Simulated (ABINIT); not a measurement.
## In2S3 (R-3c): a self-consistent loop beyond G0W0, cycle by cycle

Aim: iterate the self-energy on In2S3 (R-3c) and follow the gap from cycle to cycle.

Method: PBEsol and many-body steps on it, plane waves, in ABINIT 10.8.3.

Most raw output is cut from this account.

## (1) Starting point

Symmetry: R-3c, No. 167, trigonal system. The conventional cell has a = 6.561 Å, b = 6.561 Å, c = 17.570 Å, α = 90.00°, β = 90.00°, γ = 120.00°. Nearest to In lie 6 S at 2.51 to 2.75 Å. S has 4 In at 2.51 to 2.75 Å nearest. Farther neighbours and most contacts between anions are not listed.

The cell and positions come from the Crystallography Open Database and are kept as given unless a step says otherwise.

## (2) Empty states on the mesh, 2×2×2 mesh, 145 bands

This step: ABINIT 10.8.3; DFT, PBEsol, plane waves, norm-conserving pseudopotentials.

The sums over transitions need many empty states on a uniform mesh; this step solves for them.

Contents of run.abi:

```
acell 3*1.0 Angstrom
rprim 
  3.280500000020 1.893997558088 5.856666666700
  -3.280500000020 1.893997558088 5.856666666700
  0.000000000000 -3.787995116177 5.856666666700
ntypat 2
znucl 49 16
natom 10
typat 1 1 1 1 2 2 2 2 2 2
xred 
  0.355000000000 0.355000000000 0.355000000000
  0.145000000000 0.145000000000 0.145000000000
  0.645000000000 0.645000000000 0.645000000000
  0.855000000000 0.855000000000 0.855000000000
  0.560000000000 0.940000000000 0.250000000000
  0.250000000000 0.560000000000 0.940000000000
  0.940000000000 0.250000000000 0.560000000000
  0.440000000000 0.060000000000 0.750000000000
  0.750000000000 0.440000000000 0.060000000000
  0.060000000000 0.750000000000 0.440000000000
pp_dirpath "pseudos"
pseudos "In.upf, S.upf"
ecut 31
ngkpt 2 2 2
nshiftk 1
shiftk 0 0 0
kptopt 1
chksymbreak 0
iscf -2
irdden 1
istwfk *1
nband 145
nbdbuf 12
tolwfr 1e-09
nstep 60
prtvol 0
indata_prefix "in"
outdata_prefix "out"
tmpdata_prefix "tmp"
```

On the command line:

```sh
OMP_NUM_THREADS=1 mpirun -n 4 abinit run.abi > log
```

It took 2.9 min on 4 MPI ranks of Arm Neoverse V2, shared host; peak memory 0.58 GiB; 12 min of CPU time.

This step gave:

```
gap                                                           : 0.6106 eV
k of the valence top                                          : 0.5, 0, 0
k of the conduction bottom                                    : 0, 0, 0
least direct gap                                              : 0.6857 eV
k points computed                                             : 4
lowest point of the top converged band, above the valence top : 26.26 eV
```

On this mesh the gap is 0.611 eV.

The density comes from a self-consistent run that is not shown.

## (3) Screening, 2×2×2 mesh, 133 bands, screening to 87.1 eV

The RPA dielectric matrix is built and inverted for each q.

This step: RPA screening on PBEsol, plane waves, norm-conserving pseudopotentials.

Changes to run.abi since step 2:

```diff
@@ -28,10 +28,11 @@
 chksymbreak 0
-iscf -2
-irdden 1
 istwfk *1
-nband 145
-nbdbuf 12
-tolwfr 1e-09
-nstep 60
-prtvol 0
+occopt 1
+irdwfk 1
+optdriver 3
+nband 133
+ecuteps 3.2
+inclvkb 2
+awtr 1
+symchi 1
 indata_prefix "in"
```

It took 90 s on 4 MPI ranks; peak memory 2.9 GiB.

Numbers from this step:

```yaml
eps_infinity_with_local_fields_on_this_mesh_along_the_program_s_q_direction: 41.47
the_same_without_local_fields: 43.76
plasma_frequency: 23.57 eV
plane_waves_in_the_screening_matrix: 405
```

Local fields lower ε∞ by 5 %. On a Γ-centred mesh this coarse the value itself is usually too large, while a short band sum pulls it down.

## (4) G0W0

The self-energy is evaluated for the states that the input lists, and the levels follow from it, in one-shot runs by the linearised quasiparticle equation.

This step: G0W0 on PBEsol, plane waves, norm-conserving pseudopotentials.

Changes to run.abi since step 3:

```diff
@@ -31,8 +31,17 @@
 irdwfk 1
-optdriver 3
+optdriver 4
 nband 133
+gwcalctyp 0
+ecutsigx 31
+symsigma 1
+nkptgw 2
+kptgw 
+  0.5000000000 0.0000000000 0.0000000000
+  0.0000000000 0.0000000000 0.0000000000
+bdgw 
+  43 46
+  43 46
 ecuteps 3.2
-inclvkb 2
-awtr 1
-symchi 1
+irdscr 1
+ppmodel 1
 indata_prefix "in"
```

Run time: 14 s. Hardware: 4 MPI ranks; peak memory 2 GiB; 57 s of CPU time.

This step gave:

```
G0W0 gap on the points computed              : 1.187 eV
starting gap on the mesh                     : 0.6106 eV
k of the valence top                         : 0.5, 0, 0
k of the conduction bottom                   : 0, 0, 0
Z at the valence top                         : 0.772
Z at the conduction bottom                   : 0.8
least direct G0W0 gap on the computed points : 1.325 eV
```

The gap on the mesh goes from 0.61 eV to 1.19 eV, a correction of +0.58 eV.

## (5) Self-consistent COHSEX, cycle 1

This step: self-consistent COHSEX on PBEsol, plane waves, norm-conserving pseudopotentials.

Changes to run.abi since step 4:

```diff
@@ -33,15 +33,18 @@
 nband 133
-gwcalctyp 0
+gwcalctyp 27
 ecutsigx 31
-symsigma 1
-nkptgw 2
+symsigma 0
+nkptgw 4
 kptgw 
+  0.0000000000 0.0000000000 0.0000000000
   0.5000000000 0.0000000000 0.0000000000
-  0.0000000000 0.0000000000 0.0000000000
+  0.5000000000 0.5000000000 0.0000000000
+  0.5000000000 0.5000000000 0.5000000000
 bdgw 
-  43 46
-  43 46
+  27 54
+  27 54
+  27 54
+  27 54
 ecuteps 3.2
 irdscr 1
-ppmodel 1
 indata_prefix "in"
```

Elapsed: 73 s, on 4 MPI ranks; peak memory 4.5 GiB.

Numbers from this step:

```yaml
quasiparticle_gap_on_the_mesh: 1.420 eV
gap_of_the_density_functional_on_the_mesh: 0.6106 eV
k_of_the_valence_top: 0.5, 0, 0
k_of_the_conduction_bottom: 0, 0, 0
z_at_the_valence_top: 1
z_at_the_conduction_bottom: 1
least_direct_quasiparticle_gap_on_the_computed_points: 1.545 eV
```

Against G0W0 in ABINIT (2×2×2 mesh, 133 bands, screening to 87.1 eV, Godby-Needs plasmon pole), the gap moves by +0.233 eV.

## (6) Screening, 2×2×2 mesh, 133 bands, screening to 87.1 eV

This step: RPA screening on PBEsol, plane waves, norm-conserving pseudopotentials.

Changes to run.abi since step 5:

```diff
@@ -31,20 +31,15 @@
 irdwfk 1
-optdriver 4
+optdriver 3
 nband 133
+ecuteps 3.2
+inclvkb 2
+awtr 1
+symchi 1
 gwcalctyp 27
-ecutsigx 31
-symsigma 0
-nkptgw 4
-kptgw 
-  0.0000000000 0.0000000000 0.0000000000
-  0.5000000000 0.0000000000 0.0000000000
-  0.5000000000 0.5000000000 0.0000000000
-  0.5000000000 0.5000000000 0.5000000000
-bdgw 
-  27 54
-  27 54
-  27 54
-  27 54
-ecuteps 3.2
-irdscr 1
+nfreqre 1
+nfreqim 0
+mbpt_sciss 0.839 eV
+nqptdm 1
+qptdm 
+  0 0 0
 indata_prefix "in"
```

Wall time 65 s (4 MPI ranks); peak memory 2.9 GiB; 4.3 min of CPU time.

This step gave:

```yaml
eps_infinity_with_local_fields_on_this_mesh_along_the_program_s_q_direction: 23.50
the_same_without_local_fields: 24.45
plasma_frequency: 23.57 eV
plane_waves_in_the_screening_matrix: 405
```

This screening uses the functional's bands under a rigid shift, the mean opening of the cycle before.

## (7) Screening, 2×2×2 mesh, 133 bands, screening to 87.1 eV

This step: RPA screening on PBEsol from quasiparticle energies and orbitals, plane waves, norm-conserving pseudopotentials.

Changes to run.abi since step 6:

```diff
@@ -40,6 +40,8 @@
 nfreqim 0
-mbpt_sciss 0.839 eV
-nqptdm 1
+irdqps 1
+nqptdm 3
 qptdm 
-  0 0 0
+  0.5000000000 0.0000000000 0.0000000000
+  0.5000000000 0.5000000000 0.0000000000
+  0.5000000000 0.5000000000 0.5000000000
 indata_prefix "in"
```

Contents of mrgscr.stdin:

```
2
merged
q0_SCR
out_SCR
1
```

On the command line:

```sh
OMP_NUM_THREADS=1 mpirun -n 4 abinit run.abi > log; mrgscr < mrgscr.stdin
```

Wall time 26 s (4 MPI ranks); peak memory 2.4 GiB; 1.7 min of CPU time.

Numbers from this step:

| Quantity | Value |
| --- | --- |
| plasma frequency | 23.57 eV |
| plane waves in the screening matrix | 405 |

This screening reads the quasiparticle levels of the cycle before.

## (8) Self-consistent COHSEX, cycle 2

The corrected levels of the last cycle go back in.

This step: self-consistent COHSEX on PBEsol, plane waves, norm-conserving pseudopotentials.

Changes to run.abi since step 7:

```diff
@@ -31,14 +31,10 @@
 irdwfk 1
-optdriver 3
+optdriver 4
 nband 133
-ecuteps 3.2
-inclvkb 2
-awtr 1
-symchi 1
 gwcalctyp 27
-nfreqre 1
-nfreqim 0
-irdqps 1
-nqptdm 3
-qptdm 
+ecutsigx 31
+symsigma 0
+nkptgw 4
+kptgw 
+  0.0000000000 0.0000000000 0.0000000000
   0.5000000000 0.0000000000 0.0000000000
@@ -46,2 +42,10 @@
   0.5000000000 0.5000000000 0.5000000000
+bdgw 
+  27 54
+  27 54
+  27 54
+  27 54
+ecuteps 3.2
+irdscr 1
+irdqps 1
 indata_prefix "in"
```

On the command line:

```sh
OMP_NUM_THREADS=1 mpirun -n 4 abinit run.abi > log
```

Run time: 73 s. Hardware: 4 MPI ranks; peak memory 4.5 GiB.

This step gave:

- quasiparticle gap on the mesh: 1.499 eV
- gap of the density functional on the mesh: 0.6106 eV
- k of the valence top: 0.5, 0, 0
- k of the conduction bottom: 0, 0, 0
- least direct quasiparticle gap on the computed points: 1.629 eV

Against the cycle before, the gap moves by +0.079 eV.

## (9) Screening, 2×2×2 mesh, 133 bands, screening to 87.1 eV

This step: RPA screening on PBEsol, plane waves, norm-conserving pseudopotentials.

Changes to run.abi since step 8:

```diff
@@ -31,21 +31,15 @@
 irdwfk 1
-optdriver 4
+optdriver 3
 nband 133
+ecuteps 3.2
+inclvkb 2
+awtr 1
+symchi 1
 gwcalctyp 27
-ecutsigx 31
-symsigma 0
-nkptgw 4
-kptgw 
-  0.0000000000 0.0000000000 0.0000000000
-  0.5000000000 0.0000000000 0.0000000000
-  0.5000000000 0.5000000000 0.0000000000
-  0.5000000000 0.5000000000 0.5000000000
-bdgw 
-  27 54
-  27 54
-  27 54
-  27 54
-ecuteps 3.2
-irdscr 1
-irdqps 1
+nfreqre 1
+nfreqim 0
+mbpt_sciss 0.938 eV
+nqptdm 1
+qptdm 
+  0 0 0
 indata_prefix "in"
```

It took 65 s on 4 MPI ranks; peak memory 2.9 GiB.

Numbers from this step:

```yaml
eps_infinity_with_local_fields_on_this_mesh_along_the_program_s_q_direction: 22.47
the_same_without_local_fields: 23.37
plasma_frequency: 23.57 eV
plane_waves_in_the_screening_matrix: 405
```

This screening uses the functional's bands under a rigid shift, the mean opening of the cycle before.

## (10) Screening, 2×2×2 mesh, 133 bands, screening to 87.1 eV

This step: RPA screening on PBEsol from quasiparticle energies and orbitals, plane waves, norm-conserving pseudopotentials.

Changes to run.abi since step 9:

```diff
@@ -40,6 +40,8 @@
 nfreqim 0
-mbpt_sciss 0.938 eV
-nqptdm 1
+irdqps 1
+nqptdm 3
 qptdm 
-  0 0 0
+  0.5000000000 0.0000000000 0.0000000000
+  0.5000000000 0.5000000000 0.0000000000
+  0.5000000000 0.5000000000 0.5000000000
 indata_prefix "in"
```

mrgscr.stdin is that of step 7.

On the command line:

```sh
OMP_NUM_THREADS=1 mpirun -n 4 abinit run.abi > log; mrgscr < mrgscr.stdin
```

Run time: 27 s. Hardware: 4 MPI ranks; peak memory 2.4 GiB; 1.8 min of CPU time.

Numbers from this step:

```yaml
plasma_frequency: 23.57 eV
plane_waves_in_the_screening_matrix: 405
```

This screening reads the quasiparticle levels of the cycle before.

## (11) Self-consistent COHSEX, cycle 3

This step: self-consistent COHSEX on PBEsol, plane waves, norm-conserving pseudopotentials.

Changes to run.abi since step 10:

```diff
@@ -31,14 +31,10 @@
 irdwfk 1
-optdriver 3
+optdriver 4
 nband 133
-ecuteps 3.2
-inclvkb 2
-awtr 1
-symchi 1
 gwcalctyp 27
-nfreqre 1
-nfreqim 0
-irdqps 1
-nqptdm 3
-qptdm 
+ecutsigx 31
+symsigma 0
+nkptgw 4
+kptgw 
+  0.0000000000 0.0000000000 0.0000000000
   0.5000000000 0.0000000000 0.0000000000
@@ -46,2 +42,10 @@
   0.5000000000 0.5000000000 0.5000000000
+bdgw 
+  27 54
+  27 54
+  27 54
+  27 54
+ecuteps 3.2
+irdscr 1
+irdqps 1
 indata_prefix "in"
```

On the command line:

```sh
OMP_NUM_THREADS=1 mpirun -n 4 abinit run.abi > log
```

The job ended after 80 s (4 MPI ranks; peak memory 4.5 GiB; 5.3 min of CPU time).

Numbers from this step:

```yaml
quasiparticle_gap_on_the_mesh: 1.525 eV
gap_of_the_density_functional_on_the_mesh: 0.6106 eV
k_of_the_valence_top: 0.5, 0, 0
k_of_the_conduction_bottom: 0, 0, 0
least_direct_quasiparticle_gap_on_the_computed_points: 1.652 eV
```

Against the cycle before, the gap moves by +0.026 eV.

## (12) Screening, 2×2×2 mesh, 133 bands, screening to 87.1 eV

This step: RPA screening on PBEsol, plane waves, norm-conserving pseudopotentials.

Changes to run.abi since step 11:

```diff
@@ -31,21 +31,15 @@
 irdwfk 1
-optdriver 4
+optdriver 3
 nband 133
+ecuteps 3.2
+inclvkb 2
+awtr 1
+symchi 1
 gwcalctyp 27
-ecutsigx 31
-symsigma 0
-nkptgw 4
-kptgw 
-  0.0000000000 0.0000000000 0.0000000000
-  0.5000000000 0.0000000000 0.0000000000
-  0.5000000000 0.5000000000 0.0000000000
-  0.5000000000 0.5000000000 0.5000000000
-bdgw 
-  27 54
-  27 54
-  27 54
-  27 54
-ecuteps 3.2
-irdscr 1
-irdqps 1
+nfreqre 1
+nfreqim 0
+mbpt_sciss 0.961 eV
+nqptdm 1
+qptdm 
+  0 0 0
 indata_prefix "in"
```

Elapsed: 69 s, on 4 MPI ranks; peak memory 2.9 GiB.

Numbers from this step:

- ε∞ with local fields, on this mesh, along the program's q direction: 22.25
- the same without local fields: 23.13
- plasma frequency: 23.57 eV
- plane waves in the screening matrix: 405

This screening uses the functional's bands under a rigid shift, the mean opening of the cycle before.

## (13) Screening, 2×2×2 mesh, 133 bands, screening to 87.1 eV

This step: RPA screening on PBEsol from quasiparticle energies and orbitals, plane waves, norm-conserving pseudopotentials.

Changes to run.abi since step 12:

```diff
@@ -40,6 +40,8 @@
 nfreqim 0
-mbpt_sciss 0.961 eV
-nqptdm 1
+irdqps 1
+nqptdm 3
 qptdm 
-  0 0 0
+  0.5000000000 0.0000000000 0.0000000000
+  0.5000000000 0.5000000000 0.0000000000
+  0.5000000000 0.5000000000 0.5000000000
 indata_prefix "in"
```

mrgscr.stdin is that of step 10.

On the command line:

```sh
OMP_NUM_THREADS=1 mpirun -n 4 abinit run.abi > log; mrgscr < mrgscr.stdin
```

Run time: 29 s. Hardware: 4 MPI ranks; peak memory 2.4 GiB; 1.9 min of CPU time.

This step gave:

| Item | Value |
| --- | --- |
| plasma frequency | 23.57 eV |
| plane waves in the screening matrix | 405 |

This screening reads the quasiparticle levels of the cycle before.

## (14) Self-consistent COHSEX, cycle 4

This step: self-consistent COHSEX on PBEsol, plane waves, norm-conserving pseudopotentials.

Changes to run.abi since step 13:

```diff
@@ -31,14 +31,10 @@
 irdwfk 1
-optdriver 3
+optdriver 4
 nband 133
-ecuteps 3.2
-inclvkb 2
-awtr 1
-symchi 1
 gwcalctyp 27
-nfreqre 1
-nfreqim 0
-irdqps 1
-nqptdm 3
-qptdm 
+ecutsigx 31
+symsigma 0
+nkptgw 4
+kptgw 
+  0.0000000000 0.0000000000 0.0000000000
   0.5000000000 0.0000000000 0.0000000000
@@ -46,2 +42,10 @@
   0.5000000000 0.5000000000 0.5000000000
+bdgw 
+  27 54
+  27 54
+  27 54
+  27 54
+ecuteps 3.2
+irdscr 1
+irdqps 1
 indata_prefix "in"
```

On the command line:

```sh
OMP_NUM_THREADS=1 mpirun -n 4 abinit run.abi > log
```

Run time: 75 s. Hardware: 4 MPI ranks; peak memory 4.5 GiB.

This step gave:

```yaml
quasiparticle_gap_on_the_mesh: 1.524 eV
gap_of_the_density_functional_on_the_mesh: 0.6106 eV
k_of_the_valence_top: 0.5, 0, 0
k_of_the_conduction_bottom: 0, 0, 0
least_direct_quasiparticle_gap_on_the_computed_points: 1.652 eV
```

Against the cycle before, the gap moves by −0.001 eV.

## (15) Side by side

Times are wall times on 4 MPI ranks of Arm Neoverse V2, shared host, good to a factor of about two. A run's time includes the screening step that it read.

| run | mesh | bands | screening cutoff (eV) | DFT gap (eV) | gap on the mesh (eV) | direct (eV) | ε∞ used | time |
| --- | --- | --- | --- | --- | --- | --- | --- | --- |
| G0W0 | 2×2×2 | 133 | 87.1 | 0.611 | 1.187 | 1.325 | 41.47 | 1.7 min |
| self-consistent COHSEX, cycle 1 | 2×2×2 | 133 | 87.1 | 0.611 | 1.420 | 1.545 | 41.47 | 2.7 min |
| self-consistent COHSEX, cycle 2 | 2×2×2 | 133 | 87.1 | 0.611 | 1.499 | 1.629 | 23.50 | 2.7 min |
| self-consistent COHSEX, cycle 3 | 2×2×2 | 133 | 87.1 | 0.611 | 1.525 | 1.652 | 22.47 | 2.9 min |
| self-consistent COHSEX, cycle 4 | 2×2×2 | 133 | 87.1 | 0.611 | 1.524 | 1.652 | 22.25 | 2.9 min |

## (16) Summary of results

```yaml
g0w0: 1.187 eV
self_consistent_cohsex_cycle_1: 1.420 eV
self_consistent_cohsex_cycle_2: 1.499 eV
self_consistent_cohsex_cycle_3: 1.525 eV
self_consistent_cohsex_cycle_4: 1.524 eV
known_limits: not at the basis limit; exchange with frozen shells missing; mesh may overstate the screening; no spin-orbit coupling; coarse k mesh
```

In words: Only the bands that the input lists are updated; the others, empty or deep, keep the functional's energies or take a rigid shift. Self-consistent COHSEX ends at 1.52 eV, +0.34 eV from G0W0, after 4 cycles that took 9.7 min beside the first screening; the last moved the gap by 0.001 eV. Bands and cutoff are finite, so the gap is not at the basis limit. The miss can reach some tenths of an eV and take either sign; the mesh is an error of its own. A denser mesh or path gives a starting gap of 0.45 eV: the GW mesh misses a band edge, so its gaps are not the fundamental one. The 2×2×2 mesh is coarse for this cell, which bears on the long-range parts of exchange and screening. The norm-conserving file of at least one element keeps a d shell over frozen s and p shells of the same row. Exchange with those shells is missing from the self-energy, an error of 0.3 to 0.9 eV in cases checked, whose sign depends on which edge lies on those atoms. For the PBEsol start: The RPA ε∞ on this mesh reaches over 25; with a narrow direct gap a coarse mesh can overstate it, and the correction is then too small. In the updated screening the q = 0 part is built from Kohn-Sham bands under a rigid shift, the other q from the quasiparticle levels. The many-body steps are scalar-relativistic: spin-orbit coupling is not in them.

[Paths, hosts, dates, memory and timing lines, banners, echoed tables and standing remarks are left out of the program output.]

[Logs are printed without paths, hosts, clocks, repeated set-up lines and the standing remarks that a program may print on its own settings, such as how far it seeks lower states.]

[Runs of the session that timed out or met a known fault of the program may be left out.]

[Hosts, paths, dates, database ids (printed as entryN), source tags and the programs' standing remarks are cut or masked in the printed files.]

[G0W0 gaps are taken among the corrected bands and points alone; a level outside them can change the order at an edge.]

[Where the unnamed code stands beside ABINIT at settings called matched, ABINIT's density can come from a denser mesh and the files from another edition; pairs whose starting gaps differed by over 0.03 eV were left out, so agreement reads better than it is.]
